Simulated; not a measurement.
# Ag (Fm-3m) as a conductor: channels at the Fermi level

Is Ag (Fm-3m) a good ballistic conductor?

Main program and level: unnamed code; plane-wave DFT, PBE, fully relativistic PAW files, spin-orbit coupling; ballistic transport by layer matching (Landauer), zero bias.

## Step 1: The structure

Symmetry: Fm-3m, No. 225, cubic system. The conventional cell has a = 4.085 Å, b = 4.085 Å, c = 4.085 Å, α = 90.00°, β = 90.00°, γ = 90.00°. Ag has 12 Ag at 2.89 Å nearest.

## Step 2: The bulk crystal

A single point of the primitive cell comes first: the pressure and the density of states show where the cell and the Fermi level stand.

Contents of input.yaml:

```yaml
crystal:
  lattice:
    - [0.0, 2.04275, 2.04275]
    - [2.04275, 0.0, 2.04275]
    - [2.04275, 2.04275, 0.0]
  atoms:
    - { symbol: Ag, position: [0.0, 0.0, 0.0] }
hamiltonian:
  xc: pbe
  pseudopotentials: { kind: paw_fr }
scf:
  occupations: { method: fermi_dirac, width: 0.1 }
magnetization:
  noncollinear: true
  spin_orbit: true
kpoints:
  mp_grid: { grid: [17, 17, 17] }
output:
  dos: { projected: false, e_range: [-8, 6], de: 0.05 }
  forces: true
  stress: true
  write_potential: true
  write_density: true
  volumetric_format: npy
  elf: true
```

Launch:

```sh
> dft run input.yaml --threads 2 --pin off --max-ram 4096MiB --backend cpu --events-out ev --progress --plain --runs-dir out
```

Numbers of over 12 decimals in the logs are rounded to 6 here.

What it wrote:

```text
Engine: dft, aarch64-unknown-linux-gnu
Pseudopotentials: kind: paw_fr
Pseudopotential: Ag, paw_fr, valence charge 19, recommended cutoff 420 eV (normal), Ag.paw#standard-fr
Functional definition: PBE
  parameter kappa = 0.804
  parameter beta = 0.066725
  exchange = pbe_x(kappa = kappa, mu = beta*pi^2/3)
  correlation = pbe_c(beta = beta)
non-collinear run that drives no moment, with spin-orbit: no starting moment large enough to seed its density (crystal.atoms[].spin), no starting occupations that ask for one, no magnetisation constraint and no magnetic field, so the semilocal B_xc is pinned to zero
Crystal: 1 atoms, lattice volume = 17.048 Å³
Basis set: ecut = 420 eV, 331 PW (Γ), exchange–correlation on 40×40×40 points (8 copies of the dense FFT grid, shifted against one another)
Bands: 28, of which v1, the nominal top of the filled ones, is band 19 counted from 1 (18 counted from 0)
Symmetry: 48 space group operations + 48 with time reversal
Magnetic group: BNS 225.117 (UNI 1619), of the structure as read, at distance tolerance 2.6e-5 Å
k-points: 165 of 4913
Projection manifold: j_resolved (fully-relativistic pseudo-atomic orbitals)
Non-local potential: Ag, projectors of the file, l = 0: 3, l = 1: 4, l = 2: 4, l = 3: 2
PAW form: soft (Blöchl's): semilocal exchange-correlation on the pseudo side does not see the compensation charge
PAW one-centre angular grid: Ag, 590 points (default); XC on 96 Gauss nodes
Initial density: superposition of atomic densities (chi_scale 0.1, normalization cell)
Initial wavefunctions: pseudopotential atomic-orbital guess
Functional: x = pbe(κ = 0.804, μ = 0.219515), c = pbe(β = 0.066725)
SCF iter   1: F=—  HF=-7593.144136 eV  |F-HF|=—  |Δ(HF+E_count)|=         —  Δρ=7.13e-2  dr2=9.28e-1  dr2_m=0.00e0 (ungated)  ethr=3.10e-3  |M|=0.00e0 ∫|m|=0.00e0 μB  |m|>n=0.0e0 m-floor=0.0e0 τ_xc=0.0e0  β_m=0.30  ⟨swp⟩=6.8  Hψ=10812  notcnv=0  defer=52
preconditioner: auto → none  [metal: Δε(μ)=0.114 eV  Ē_g=15.687 eV  σ=0.100 eV  W_gap=0.28  n_scr=8 (ndim 8)  ℏωp=29.8 eV  f_vac=0.000  D(μ)=0.32/eV (n_scr^D=0)  sad-step TF]
SCF iter   2: F=—  HF=-7592.985212 eV  |F-HF|=—  |Δ(HF+E_count)|=   1.59e-1  Δρ=4.15e-2  dr2=3.33e-1  dr2_m=0.00e0 (ungated)  ethr=3.10e-3  |M|=0.00e0 ∫|m|=0.00e0 μB  |m|>n=0.0e0 m-floor=0.0e0 τ_xc=0.0e0  β_m=0.50  ⟨swp⟩=2.0  Hψ=3434  notcnv=0  defer=456
SCF iter   3: F=—  HF=-7592.896482 eV  |F-HF|=—  |Δ(HF+E_count)|=   8.87e-2  Δρ=9.03e-3  dr2=7.16e-3  dr2_m=0.00e0 (ungated)  ethr=1.75e-3  |M|=0.00e0 ∫|m|=0.00e0 μB  |m|>n=0.0e0 m-floor=0.0e0 τ_xc=0.0e0  β_m=0.71  ⟨swp⟩=2.1  Hψ=3394  notcnv=0  defer=462
SCF iter   4: F=—  HF=-7592.896988 eV  |F-HF|=—  |Δ(HF+E_count)|=   5.07e-4  Δρ=9.21e-4  dr2=1.23e-4  dr2_m=0.00e0 (ungated)  ethr=3.77e-5  |M|=0.00e0 ∫|m|=0.00e0 μB  |m|>n=0.0e0 m-floor=0.0e0 τ_xc=0.0e0  β_m=0.83  ⟨swp⟩=3.0  Hψ=4661  notcnv=0  defer=462
SCF iter   5: F=—  HF=-7592.897006 eV  |F-HF|=—  |Δ(HF+E_count)|=   1.80e-5  Δρ=3.84e-4  dr2=1.98e-5  dr2_m=0.00e0 (ungated)  ethr=6.49e-7  |M|=0.00e0 ∫|m|=0.00e0 μB  |m|>n=0.0e0 m-floor=0.0e0 τ_xc=0.0e0  β_m=0.85  ⟨swp⟩=1.0  Hψ=2084  notcnv=0  defer=462
SCF iter   6: F=—  HF=-7592.897000 eV  |F-HF|=—  |Δ(HF+E_count)|=   6.61e-6  Δρ=1.25e-5  dr2=2.22e-8  dr2_m=0.00e0 (ungated)  ethr=5.26e-10  |M|=0.00e0 ∫|m|=0.00e0 μB  |m|>n=0.0e0 m-floor=0.0e0 τ_xc=0.0e0  β_m=0.88  ⟨swp⟩=9.8  Hψ=15773  notcnv=0
SCF iter   7: F=-7592.897000 eV  HF=-7592.897000 eV  |F-HF|=2.35e-10  |Δ(HF+E_count)|=   4.74e-9  Δρ=1.69e-6  dr2=4.34e-10  dr2_m=0.00e0 (ungated)  ethr=1.17e-10  |M|=0.00e0 ∫|m|=0.00e0 μB  |m|>n=0.0e0 m-floor=0.0e0 τ_xc=0.0e0  ⟨swp⟩=4.0  Hψ=10815  notcnv=0
SCF 1 converged in 7 iterations: F = -7592.897000 eV  dr2 = 4.34e-10
  greatest PAW one-centre occupation: 1.000 electrons in one spin orbital (limit 2), on the Ag atom at site 0 (counted from 0), in its partial waves of l = 0
SCF converged after 7 iterations
Magnetization: |M| = 0.0000 μB,  M = (+0.0000, +0.0000, +0.0000) μB
Absolute magnetization: 0.0000 μB (∫|m|)
  site 0: m = (+0.0000, +0.0000, +0.0000) μB, |m| = 0.0000 μB  (R = 1.19 Å)
Free energy (F): -7592.897000 eV
Harris-Foulkes:  -7592.897000 eV  (|F-HF|=2.35e-10)
Internal energy: -7592.886010 eV  (E = F + TS)
E sigma→0 (E₀):  -7592.891505 eV
Entropy (-TS):   -0.010989 eV (-10.989 meV/atom)
Fermi energy:    17.459665 eV
--- Per-component energies (eV) ---
  E_band       = -234.739340
  E_kinetic    = 527.592298
  E_local      = -2192.155442  (includes V_loc(G=0)·N_el)
  E_nonlocal   = 78.222169
  E_hartree    = 998.670948
  E_xc         = -185.141174
  E_vxc        = -235.277326  (∫ρ·V_xc dr)
  E_paw        = -3903.252197  (= ΣΔE_a)
  E_vpaw       = -410.464530  (= ΣTr[D̂ρ^β])
  E_aug_tail   = 0.000327  (compensation charges beyond the density's cutoff)
  E_ewald      = -2916.822938
  E_smearing   = -0.010989  (= −TS)
  E_closure    = -0.000000  (closes the sum)
  Σ components = -7592.897000   (vs F -7592.897000, Δ=0.00e0)
--- Forces (eV/Å), atoms counted from 1 ---
  atom   1  Ag     0.00000000    -0.00000000     0.00000000
  max |Σ_I F_I| component: 2.67e-31 eV/Å
--- Stress (GPa, compression-positive) ---
        4.564234       0.000000       0.000000
       -0.000000       4.564234      -0.000000
        0.000000       0.000000       4.564234
  P = ⅓ Tr σ = 4.5642 GPa (45.642 kbar)
--- Band table (eV; the first three rows and the last of 165) ---
  k-point 0: bands = [... 15 lower, 12.7974, 13.6831, 13.6831, 13.6831, 13.6831, 33.2559, 33.2559, 36.5789, ... 5 higher]
  k-point 1: bands = [... 15 lower, 12.8118, 13.6632, 13.6632, 13.6817, 13.6817, 33.2806, 33.2806, 35.8955, ... 5 higher]
  k-point 2: bands = [... 15 lower, 12.8714, 13.6146, 13.6146, 13.6900, 13.6900, 32.9635, 32.9635, 34.4978, ... 5 higher]
  k-point 164: bands = [... 15 lower, 13.6804, 14.6249, 14.6249, 22.4229, 22.4229, 23.7456, 23.7456, 24.6835, ... 5 higher]
```

Elapsed: 16 s, on 2 threads of Arm Neoverse N1, shared host; peak memory 0.41 GiB; 29 s of CPU time.

This step gave:

- free energy: -7592.8970 eV
- energy at zero smearing: -7592.8915 eV
- Fermi energy: 17.46 eV
- pressure: 4.564 GPa

The density of states has structure finer than the step of the table below, so its rows give means over 0.25 eV, whole bins alone (the curve runs from -8 to 6 eV). Peaks (eV: height): -6.000: 4.40, -5.300: 3.33, -4.800: 3.77, -4.550: 4.74, -4.150: 3.42, -3.950: 3.56, -3.050: 4.73.

Cut short of the highest computed levels, where the bands run out. Density of states against energy, zero at the Fermi level; means over each step:

energy (eV), density of states (states/eV a cell) and a bar:
```
    -7.75       0.02 
    -7.50       0.06 
    -7.25       0.08 
    -7.00       0.11 #
    -6.75       0.15 #
    -6.50       0.55 ####
    -6.25       2.14 ##################
    -6.00       3.62 ##############################
    -5.75       2.86 ########################
    -5.50       2.20 ##################
    -5.25       3.05 #########################
    -5.00       2.05 #################
    -4.75       3.18 ##########################
    -4.50       3.04 #########################
    -4.25       2.46 ####################
    -4.00       3.22 ###########################
    -3.75       3.11 ##########################
    -3.50       2.61 ######################
    -3.25       2.88 ########################
    -3.00       3.37 ############################
    -2.75       0.75 ######
    -2.50       0.22 ##
    -2.25       0.23 ##
    -2.00       0.22 ##
    -1.75       0.22 ##
    -1.50       0.23 ##
    -1.25       0.24 ##
    -1.00       0.24 ##
    -0.75       0.25 ##
    -0.50       0.27 ##
    -0.25       0.27 ##
     0.00       0.27 ##
     0.25       0.27 ##
     0.50       0.27 ##
     0.75       0.27 ##
     1.00       0.27 ##
     1.25       0.27 ##
     1.50       0.27 ##
     1.75       0.26 ##
     2.00       0.25 ##
     2.25       0.24 ##
     2.50       0.23 ##
     2.75       0.22 ##
     3.00       0.20 #
     3.25       0.18 #
     3.50       0.17 #
     3.75       0.29 ##
     4.00       0.36 ###
     4.25       0.30 ##
     4.50       0.30 ##
     4.75       0.32 ###
     5.00       0.31 ##
     5.25       0.30 ##
     5.50       0.30 ##
     5.75       0.30 ##
```

ELF in the ac plane of the conventional cell at fractional y = 0.000, with atoms of Ag within 0.2 Å of it. It is the smooth field of the valence electrons, not physical close to the nuclei.

Ten even steps from '_' (0.16) to '@' (0.82), each cell a mean:
```
@@##==..______________--**%%
**++--________________..==**
--::..__________________..--
____________..::..__________
________..--==++==::________
________::++####**==..______
________--**@@@@##++::______
________--**%%@@##==..______
________..==****++--________
__________..----::..________
::..______________________..
++==::________________..--==
##**==..______________::++##
@@##++::______________--**@@
```
Columns run along a (4.1 Å), rows up along c (4.1 Å), edges of the conventional cell, whose origin can differ from the input's. Atoms in or near the plane, at fractional coordinates: Ag at (0.00, 0.00), Ag at (0.50, 0.50).

Electrostatic potential energy in the ac plane of the conventional cell at fractional y = 0.000, with atoms of Ag within 0.2 Å of it. With pseudopotentials it is smooth inside the atoms' cores, unlike the true potential.

Ten even steps from '_' (-24 eV) to '@' (20 eV), each cell a mean:
```
____--**@@@@@@@@@@@@%%++..__
..::++##@@@@@@@@@@@@%%**--..
==++##%%@@@@@@@@@@@@@@%%**++
%%%%@@@@%%##****##%%@@@@%%%%
@@@@@@@@##++--::--**%%@@@@@@
@@@@@@%%++::____..--##@@@@@@
@@@@@@%%==..______::**@@@@@@
@@@@@@%%++..______--**@@@@@@
@@@@@@%%**--....::++##@@@@@@
@@@@@@@@%%**++==++##%%@@@@@@
**##%%@@@@%%%%%%%%@@@@%%##**
::--**%%@@@@@@@@@@@@@@##++--
__..--##@@@@@@@@@@@@%%++::__
____::**@@@@@@@@@@@@%%==..__
```
Columns run along a (4.1 Å; values clipped at the 3rd and 97th percentile), rows up along c (4.1 Å), edges of the conventional cell, whose origin can differ from the input's. Atoms in or near the plane, at fractional coordinates: Ag at (0.00, 0.00), Ag at (0.50, 0.50).

Valence density in the ac plane of the conventional cell at fractional y = 0.000, with atoms of Ag within 0.2 Å of it. It is the smooth field of the valence electrons, not physical close to the nuclei.

Ten even steps from '_' (0 e/Å³) to '@' (19 e/Å³), each cell a mean:
```
%%++..__________________--##
==::____________________..--
..__________________________
____________________________
____________..::..__________
__________::++**==..________
________..==%%@@**::________
__________--##%%++..________
__________..--==::__________
______________..____________
____________________________
::..______________________..
**==..__________________::++
@@**::________________..==%%
```
Columns run along a (4.1 Å), rows up along c (4.1 Å), edges of the conventional cell, whose origin can differ from the input's. Atoms in or near the plane, at fractional coordinates: Ag at (0.00, 0.00), Ag at (0.50, 0.50).

The pressure of 4.6 GPa shows that this functional would expand the cell, by an amount that the stiffness sets; the lattice is kept as given.

(Part 1 of 3 ends here.)

[Logs are printed without paths, hosts, clocks, repeated set-up lines and the standing remarks that a program may print on its own settings, such as how far it seeks lower states.]

[Hosts, paths, dates, database ids (printed as entryN), source tags and the programs' standing remarks are cut or masked in the printed files.]
